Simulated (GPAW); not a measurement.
## Monolayer HfSeS: surface electronic structure

How far below the vacuum do the levels of monolayer HfSeS lie, and where along the normal do they sit? Spin–orbit coupling is left out of the bands unless a step names it.

Main program and level: GPAW 26.7.0; DFT, LDA, PAW datasets of GPAW, plane waves, scalar-relativistic.

Report form: the programs' logs are mostly left out.

## (1) Set-up

Symmetry: P3m1, No. 156, trigonal system. Conventional cell: a = 3.702 Å, b = 3.702 Å, c = 6.283 Å, α = 90.00°, β = 90.00°, γ = 120.00°. Nearest to Hf lie 3 S at 2.54 Å and 3 Se at 2.67 Å. Se has 3 Hf at 2.67 Å nearest. S has 3 Hf at 2.54 Å nearest. Farther neighbours and most contacts between anions are not listed.

As a file:

```xyz
3
Lattice="3.7020 0.0000 0.0000 -1.8510 3.2061 0.0000 0.0000 0.0000 6.2832" Properties=species:S:1:pos:R:3 pbc="T T T"
Hf    0.0000    0.0000    6.2085
Se    0.0000    2.1374    1.5236
S     1.8510    1.0687    4.8342
```

## (2) The crystal that the slab is cut from

The crystal itself, as given and without relaxation, is the reference for what the surface changes.

The input, run.py:

```python
import json
import numpy as np
from ase import Atoms
from ase.parallel import paropen
from gpaw import GPAW, PW, FermiDirac, Mixer, MixerDif, setup_paths

atoms = Atoms(['Hf', 'Se', 'S'],
              cell=[[3.702041, 0.0, 0.0], [-1.85102, 3.206061, 0.0], [0.0, 0.0, 6.283161]],
              scaled_positions=[[0.0, 0.0, 0.988121], [0.333333, 0.666667, 0.242484], [0.666667, 0.333333, 0.769395]],
              pbc=(True, True, True))
params = dict(mode=PW(420),
              xc='LDA',
              kpts={'size': (12, 12, 6), 'gamma': True},
              occupations=FermiDirac(0.02),
              nbands=-12,
              maxiter=200,
              txt='gs.txt')
atoms.calc = calc = GPAW(**params)
atoms.get_potential_energy()
ef = calc.get_fermi_level()
nk, ns = len(calc.get_ibz_k_points()), calc.get_number_of_spins()
out = dict(free=atoms.get_potential_energy(force_consistent=True), ef=ef, nel=calc.get_number_of_electrons(), cell=atoms.cell[:], frac=atoms.get_scaled_positions(wrap=False),
           eig=[[calc.get_eigenvalues(k, s) for k in range(nk)] for s in range(ns)], forces=atoms.get_forces(apply_constraint=False))
out['site_potential'] = calc.get_atomic_electrostatic_potentials()
dense = calc.fixed_density(kpts={'size': (12, 12, 6), 'gamma': True}, txt='dos.txt')
out['eig_dense'] = [[dense.get_eigenvalues(k, s) for k in range(len(dense.get_ibz_k_points()))] for s in range(ns)]
dos = dense.dos(shift_fermi_level=False)
e = ef + np.arange(-30, 12, 0.05)
out['e'], out['dos'] = e - ef, dos.raw_dos(e, width=0.1)
with paropen('out.json', 'w') as f:
    json.dump(out, f, default=lambda a: a.tolist())
```

Run with:

```
$ OMP_NUM_THREADS=1 mpirun -n 4 gpaw python run.py > run.log
```

The job ended after 2 min (4 MPI ranks of Arm Neoverse V1, shared host).

This step gave:

| Quantity | Value |
| --- | --- |
| free energy | -21.46 eV |
| Fermi energy | 5.237 eV |
| gap on the k-mesh | 0.6602 eV |

The DOS has structure finer than the step of the table below, so its rows give means over 1 eV, whole bins alone (the curve runs from -14.5 to 7.93 eV). Peaks (eV: height): -12.0: 7.69, -3.7: 4.60, -2.8: 6.75, -1.5: 3.78, -1.2: 3.56, 3.3: 6.41, 4.9: 4.00.

Table of DOS by E, zero at the valence-band maximum; means over each step:

```
E (eV)  DOS (states/eV/cell)
   -13                 0.631
   -12                  3.37
   -11                4.8e-4
   -10                     0
    -9                     0
    -8                     0
    -7                     0
    -6                     0
    -5                 0.827
    -4                  2.58
    -3                  3.51
    -2                  2.54
    -1                  2.30
     0                 0.250
     1                  1.06
     2                  1.66
     3                  3.11
     4                 0.581
     5                  2.73
     6                  1.76
     7                  2.40
```

## (3) Relaxation

System of this step: HfSeS. The cell holds 3 atoms: 1 Se, 1 Hf and 1 S. Cell: a = 3.702 Å, b = 3.702 Å, c = 17.972 Å, α = 90.0°, β = 90.0°, γ = 120.0°. It derives from HfSeS. How the cell was made: sheets cut from a layered crystal; 1 sheet. Regions: L1, 1 atom (1 Se); L2, 1 atom (1 Hf); L3, 1 atom (1 S). Vacuum lies along c.

Levels and vacuum steps follow bond lengths, so the atoms are relaxed first. A dipole correction cancels the field between unlike faces.

The input, run.py:

```python
import json
import numpy as np
from ase import Atoms
from ase.parallel import paropen
from gpaw import GPAW, PW, FermiDirac, Mixer, MixerDif, setup_paths
from ase.constraints import FixAtoms
from ase.optimize import BFGS

atoms = Atoms(['Se', 'Hf', 'S'],
              cell=[[3.702041, 0.0, 0.0], [-1.85102, 3.206061, 0.0], [0.0, 0.0, 17.972498]],
              scaled_positions=[[0.333333, 0.666667, 0.582696], [0.0, 0.0, 0.493771], [0.666667, 0.333333, 0.417304]],
              pbc=(True, True, False))
params = dict(mode=PW(420),
              xc='LDA',
              kpts={'size': (6, 6, 1), 'gamma': True},
              occupations=FermiDirac(0.02),
              nbands=-8,
              maxiter=200,
              txt='gs.txt',
              mixer=Mixer(0.05, 8, 80),
              poissonsolver={'dipolelayer': 'xy'})
atoms.calc = calc = GPAW(**params)
opt = BFGS(atoms, trajectory='relax.traj', logfile='relax.log')
done = opt.run(fmax=0.03, steps=45)
atoms.get_potential_energy()
ef = calc.get_fermi_level()
nk, ns = len(calc.get_ibz_k_points()), calc.get_number_of_spins()
out = dict(free=atoms.get_potential_energy(force_consistent=True), ef=ef, nel=calc.get_number_of_electrons(), cell=atoms.cell[:], frac=atoms.get_scaled_positions(wrap=False),
           eig=[[calc.get_eigenvalues(k, s) for k in range(nk)] for s in range(ns)], forces=atoms.get_forces(apply_constraint=False), done=bool(done))
out['v'] = calc.get_electrostatic_potential().mean(axis=(0, 1))
with paropen('out.json', 'w') as f:
    json.dump(out, f, default=lambda a: a.tolist())
```

Run time: 39 s. Hardware: 4 MPI ranks; 2.6 min of CPU time.

The steps of the relaxation:

```
step  energy less that of the first step (eV)  largest force (eV/Å)
   1                                   0.0000                0.3281
   2                                  -0.0026                0.2872
   3                                  -0.0082                0.1132
   4                                  -0.0090                0.0187
```

The atoms that moved most (Å):

```
atom     dx     dy      dz  length
  S3  0.000  0.000   0.030   0.030
 Se1  0.000  0.000  -0.026   0.026
```

The relaxed structure:

```xyz
3
Lattice="3.7020 0.0000 0.0000 -1.8510 3.2061 0.0000 0.0000 0.0000 17.9725" Properties=species:S:1:pos:R:3
Se    0.0000    2.1374   10.4462
Hf    0.0000    0.0000    8.8705
S     1.8510    1.0687    7.5299
```

Numbers from this step:

| Item | Value |
| --- | --- |
| free energy | -21.34 eV |
| Fermi energy | -1.796 eV |
| gap on the k-mesh | 0.8342 eV |
| ionisation potential, upper face | 6.071 eV |
| upper vacuum level less the lowest empty level (Kohn–Sham affinity) | 5.236 eV |
| ionisation potential, lower face | 5.969 eV |

The relaxation ends 3.0 meV an atom lower, with a reported largest force of 0.019 eV/Å.

## (4) Bands by layer

The main run: bands along the zone's path, the DOS and the planar potential.

The input, run.py:

```python
import json
import numpy as np
from ase import Atoms
from ase.parallel import paropen
from gpaw import GPAW, PW, FermiDirac, Mixer, MixerDif, setup_paths

atoms = Atoms(['Se', 'Hf', 'S'],
              cell=[[3.702041, 0.0, 0.0], [-1.85102, 3.206061, 0.0], [0.0, 0.0, 17.972498]],
              scaled_positions=[[0.333333, 0.666667, 0.581235], [-0.0, -0.0, 0.49356], [0.666667, 0.333333, 0.418967]],
              pbc=(True, True, False))
params = dict(mode=PW(420),
              xc='LDA',
              kpts={'size': (12, 12, 1), 'gamma': True},
              occupations=FermiDirac(0.02),
              nbands=-8,
              maxiter=200,
              txt='gs.txt',
              mixer=Mixer(0.05, 8, 80),
              poissonsolver={'dipolelayer': 'xy'})
atoms.calc = calc = GPAW(**params)
atoms.get_potential_energy()
ef = calc.get_fermi_level()
nk, ns = len(calc.get_ibz_k_points()), calc.get_number_of_spins()
out = dict(free=atoms.get_potential_energy(force_consistent=True), ef=ef, nel=calc.get_number_of_electrons(), cell=atoms.cell[:], frac=atoms.get_scaled_positions(wrap=False),
           eig=[[calc.get_eigenvalues(k, s) for k in range(nk)] for s in range(ns)], forces=atoms.get_forces(apply_constraint=False))
out['v'] = calc.get_electrostatic_potential().mean(axis=(0, 1))
out['site_potential'] = calc.get_atomic_electrostatic_potentials()
dos = calc.dos(shift_fermi_level=False)
e = ef + np.arange(-30, 12, 0.05)
out['e'], out['dos'] = e - ef, dos.raw_dos(e, width=0.12)
kpts = [[0.333333, 0.333333, 0.0], [0.316667, 0.316667, 0.0], [0.3, 0.3, 0.0], [0.283333, 0.283333, 0.0], ..., [0.35, 0.3, 0.0]]  # list cut here
bands = calc.fixed_density(kpts=kpts, symmetry='off', txt='bands.txt', convergence={'bands': -2})
out['band_e'] = [[bands.get_eigenvalues(k, s) for k in range(len(kpts))] for s in range(ns)]
bands.write('bands.gpw', mode='all')
with paropen('out.json', 'w') as f:
    json.dump(out, f, default=lambda a: a.tolist())
```

Wall time 74 s (4 MPI ranks).

This step gave:

```yaml
free_energy: -21.36 eV
fermi_energy: -1.773 eV
gap_on_the_k_mesh: 0.8471 eV
ionisation_potential_upper_face: 6.074 eV
upper_vacuum_level_less_the_lowest_empty_level_kohn_sham_affinity: 5.227 eV
ionisation_potential_lower_face: 5.982 eV
```

A(k,E), total over k along the path and E. Zero: valence-band maximum.

Values in eV⁻¹, 12 rows by 16 columns, each cell a mean:
```
0.73 0.86 0.92 1.48 1.61 1.71 1.34 1.64 1.26 1.06 0.80 0.29 0.26 0.43 0.80 0.72
0.83 0.87 0.92 0.93 0.54 0.22 0.17 0.18 0.34 0.63 1.07 1.44 1.50 1.38 1.01 0.84
1.50 1.38 1.11 0.94 1.03 1.01 0.87 0.96 1.43 1.33 0.79 0.39 0.33 0.46 0.96 1.45
0.44 0.54 0.78 0.99 1.33 1.64 1.78 1.69 1.14 0.78 0.44 0.26 0.24 0.68 0.78 0.47
0.07 0.08 0.09 0.13 0.16 0.28 0.85 0.48 0.23 0.30 0.58 0.74 0.75 0.30 0.09 0.07
0.10 0.13 0.43 0.86 1.33 1.99 1.46 1.91 1.72 1.42 0.81 0.39 0.34 0.18 0.12 0.10
1.39 1.19 1.17 1.03 1.13 0.64 0.65 0.55 0.90 0.60 1.11 1.54 1.59 1.68 1.37 1.40
1.40 1.84 1.90 1.62 1.15 1.03 1.32 1.17 1.01 1.61 1.70 1.75 1.78 1.80 1.89 1.40
1.98 1.55 1.47 1.76 1.63 1.16 0.69 0.90 1.45 1.61 1.20 0.96 0.92 0.95 1.24 1.94
0.67 0.81 0.57 0.24 0.26 0.58 0.74 0.68 0.40 0.28 0.71 0.83 0.72 0.80 0.88 0.69
0.06 0.06 0.05 0.05 0.04 0.05 0.05 0.05 0.05 0.05 0.06 0.12 0.24 0.17 0.09 0.06
0.03 0.03 0.02 0.02 0.02 0.02 0.02 0.02 0.02 0.02 0.02 0.03 0.03 0.03 0.03 0.03
```
Columns: k along the path (Å⁻¹) from 0 to 2.68; rows upwards: E (eV) from -7.26 to 5.16.

A(k,E), top over k along the path and E. Zero: valence-band maximum.

Ten even steps from '_' (0.00 eV⁻¹) to '@' (1.16 eV⁻¹), each cell a mean:
```
::::::......------==**++--++**--......::..________..::::::::
______....::::::::::....::....::::::..______________________
____________..______________________________________________
::::..______..::..______________..::----::..______......::::
....::::::....__..::::..__..::::::::..__________________....
__......::::::::::::....::........____________________....__
____________........::::............______________....______
____________________________________................________
______________________..--::________________________________
______________....::==%%%%%%++--....________________________
________..--====**%%%%--::--####%%####++::::......__________
....--====::--==--==::::--::::--::..--**%%%%%%%%%%**--::....
@@%%++==++++--::--..____________--..____....::::::++****%%@@
--++****==------..______________..====::----------==****++--
....::::::----::......::..::........--==--::::--::....::....
++==----------::....__________....::::::------::::------==++
--::::::::......::::::......::::::........____________..::--
________________________________________..::........::..____
____________________________________________........________
____________________________________________________________
____________________________________________________________
____________________________________________________________
```
Columns: k along the path (Å⁻¹) from 0 to 2.68; rows upwards: E (eV) from -7.26 to 5.16.

A(k,E), middle over k along the path and E. Zero: valence-band maximum.

Ten even steps from '_' (0.00 eV⁻¹) to '@' (1.49 eV⁻¹), each cell a mean:
```
::::::......::::::::::::..::::........::..________....::::::
______....::::::::....______....::::..______________________
____....::::..________________________....::::::::::....____
++++++++==--::::..______________..::==**##%%@@@@@@@@%%##++++
----------::..........______..::--==--::....__........::----
====--------======--::......::--::____________________::--==
________......::::--==******==--::....____________..::..____
________________________..________..::::::::........________
____________________________________________________________
______________________..__....______________________________
__________........::..______............____________________
____......__....________..____________..::::::::::....______
----::......____________________________________....::::----
....::::::......__________________......::::::::::::::::....
____......::::..::::--======--::::....::................____
::::::::::::------::..______..::::--::........____......::::
................::::::::::::::::::::::..________________....
________________________..______________....______......____
______________________________________________....__________
____________________________________________________________
____________________________________________________________
____________________________________________________________
```
Columns: k along the path (Å⁻¹) from 0 to 2.68; rows upwards: E (eV) from -7.26 to 5.16.

A(k,E), bottom over k along the path and E. Zero: valence-band maximum.

Values in eV⁻¹, 12 rows by 16 columns, each cell a mean:
```
0.14 0.22 0.25 0.45 0.52 0.59 0.48 0.57 0.42 0.34 0.23 0.07 0.06 0.10 0.18 0.13
0.13 0.10 0.12 0.17 0.13 0.07 0.05 0.06 0.10 0.15 0.18 0.15 0.12 0.13 0.13 0.13
0.25 0.26 0.24 0.21 0.23 0.27 0.25 0.27 0.32 0.24 0.11 0.04 0.03 0.05 0.13 0.24
0.09 0.11 0.16 0.21 0.26 0.28 0.28 0.27 0.22 0.18 0.11 0.07 0.06 0.19 0.19 0.09
0.02 0.02 0.02 0.03 0.04 0.06 0.19 0.10 0.05 0.07 0.16 0.21 0.22 0.08 0.02 0.02
0.03 0.03 0.12 0.23 0.28 0.43 0.34 0.43 0.36 0.31 0.19 0.08 0.07 0.04 0.03 0.03
0.34 0.31 0.24 0.17 0.24 0.17 0.15 0.14 0.22 0.13 0.24 0.33 0.33 0.36 0.34 0.34
0.44 0.52 0.63 0.54 0.38 0.34 0.42 0.38 0.34 0.50 0.59 0.67 0.70 0.68 0.58 0.44
0.67 0.54 0.48 0.63 0.55 0.38 0.22 0.29 0.48 0.57 0.40 0.32 0.31 0.33 0.45 0.66
0.27 0.33 0.24 0.09 0.08 0.18 0.23 0.21 0.12 0.09 0.26 0.29 0.25 0.28 0.32 0.28
0.02 0.02 0.02 0.02 0.01 0.01 0.02 0.01 0.01 0.01 0.02 0.04 0.08 0.06 0.03 0.02
0.01 0.01 0.01 0.01 0.01 0.01 0.01 0.01 0.01 0.01 0.01 0.01 0.01 0.01 0.01 0.01
```
Columns: k along the path (Å⁻¹) from 0 to 2.68; rows upwards: E (eV) from -7.26 to 5.16.

Peaks of A(k,E) at the labelled points: for each region the eleven nearest the zero at most, each over 6 % of that point's highest, and the highest may be left out; weight and spread sum the levels within three half widths or 0.3 eV, so near peaks share levels. Peaks of the spectral function, the first 40 of 81 rows:

```
point  weight on  E (eV)  A (1/eV)  weight near the peak  rms spread of levels (eV)
    K      total   -3.96     3.288                     3                       0.22
    K      total   -3.62     2.728                     2                      0.163
    K      total   -2.08     5.347                     3                      0.071
    K      total    2.14     2.254                     1                          0
    K      total    2.92     2.607                     2                      0.161
    K      total    3.22     2.575                     2                      0.161
    K        top   -4.14     0.574                 0.236                      0.039
    K        top    -3.6     1.045                 0.474                      0.043
    K        top   -2.04     2.037                 1.086                      0.059
    K        top    2.14     0.168                 0.068                          0
    K        top    2.92     0.402                  0.34                       0.16
    K        top    3.22     0.471                  0.34                       0.16
    K     middle    -4.1     0.391                 0.225                      0.103
    K     middle   -3.94     0.401                 0.463                      0.232
    K     middle   -3.62     0.573                 0.339                      0.149
    K     middle   -2.02      0.92                 0.528                       0.08
    K     middle    2.14     1.119                 0.503                          0
    K     middle    2.92     1.139                 0.855                      0.161
    K     middle    3.22     1.077                 0.855                      0.161
    K     bottom   -3.96     1.615                 1.059                      0.138
    K     bottom   -2.12     1.653                 0.842                      0.048
    K     bottom    2.14      0.43                 0.192                          0
    K     bottom    2.92     0.376                 0.303                       0.16
    K     bottom    3.22      0.42                 0.303                       0.16
    Γ      total   -4.38     2.188                     1                          0
    Γ      total   -3.02     4.301                     2                          0
    Γ      total   -1.12     2.246                     1                          0
    Γ      total       0      4.35                     2                          0
    Γ      total     1.5     4.382                     2                          0
    Γ      total    2.28     2.316                     1                          0
    Γ      total    4.62     2.286                     1                          0
    Γ        top   -4.38     0.453                 0.209                          0
    Γ        top   -3.02     0.395                 0.179                          0
    Γ        top   -1.12     0.754                 0.337                          0
    Γ        top       0     1.891                 0.882                          0
    Γ        top     1.5     0.303                 0.124                          0
    Γ        top    2.28     0.462                 0.206                          0
    Γ        top    4.62     0.705                 0.311                          0
    Γ     middle   -4.38     0.752                 0.347                          0
    Γ     middle   -3.02     1.141                 0.531                          0
```

From the valence-band maximum. The planar mean, electrostatic potential by z:

```
z (Å)  planar mean, electrostatic potential (eV)
  0.0                                       6.03
  0.5                                       5.98
  1.0                                       5.98
  1.5                                       5.98
  2.0                                       5.98
  2.5                                       5.98
  3.0                                       5.98
  3.5                                       5.98
  4.0                                       5.98
  4.5                                       5.98
  5.0                                       5.97
  5.5                                       5.92
  6.0                                       5.66
  6.5                                       4.42
  7.0                                      -1.10
  7.5                                      -13.1
  8.0                                      -7.63
  8.5                                      -11.7
  9.0                                      -15.4
  9.5                                      -6.49
 10.0                                      -7.27
 10.5                                      -14.4
 11.0                                      -1.77
 11.5                                       4.24
 12.0                                       5.68
 12.5                                       5.99
 13.0                                       6.06
 13.5                                       6.07
 14.0                                       6.07
 14.5                                       6.07
 15.0                                       6.07
 15.5                                       6.07
 16.0                                       6.07
 16.5                                       6.07
 17.0                                       6.07
 17.5                                       6.07
```

The DOS has structure finer than the step of the table below, so its rows give means over 1 eV, whole bins alone (the curve runs from -14.5 to 5.09 eV). Peaks (eV: height): -11.9: 8.18, -3.6: 5.55, -2.9: 5.86, -1.4: 4.00, -0.7: 3.01, 3.4: 6.20, 5.0: 3.93.

The DOS by E, zero at the valence-band maximum; means over each step:

```
E (eV)  DOS (states/eV/cell)
   -14                3.0e-4
   -13                 0.627
   -12                  3.37
   -11               0.00126
   -10                     0
    -9                     0
    -8                     0
    -7                     0
    -6                     0
    -5                 0.753
    -4                  2.62
    -3                  3.57
    -2                  2.30
    -1                  2.60
     0                 0.152
     1                 0.942
     2                  1.66
     3                  3.16
     4                 0.574
```

(Continued in part 2 of 2.)

[Logs are printed without paths, hosts, clocks, repeated set-up lines and the standing remarks that a program may print on its own settings, such as how far it seeks lower states.]

[Hosts, paths, dates, database ids (printed as entryN), source tags and the programs' standing remarks are cut or masked in the printed files.]

[Maps of the electrostatic potential energy from the unnamed code leave out the sawtooth potential of an applied field or a dipole correction, so their vacuum need not be flat; work functions include it.]
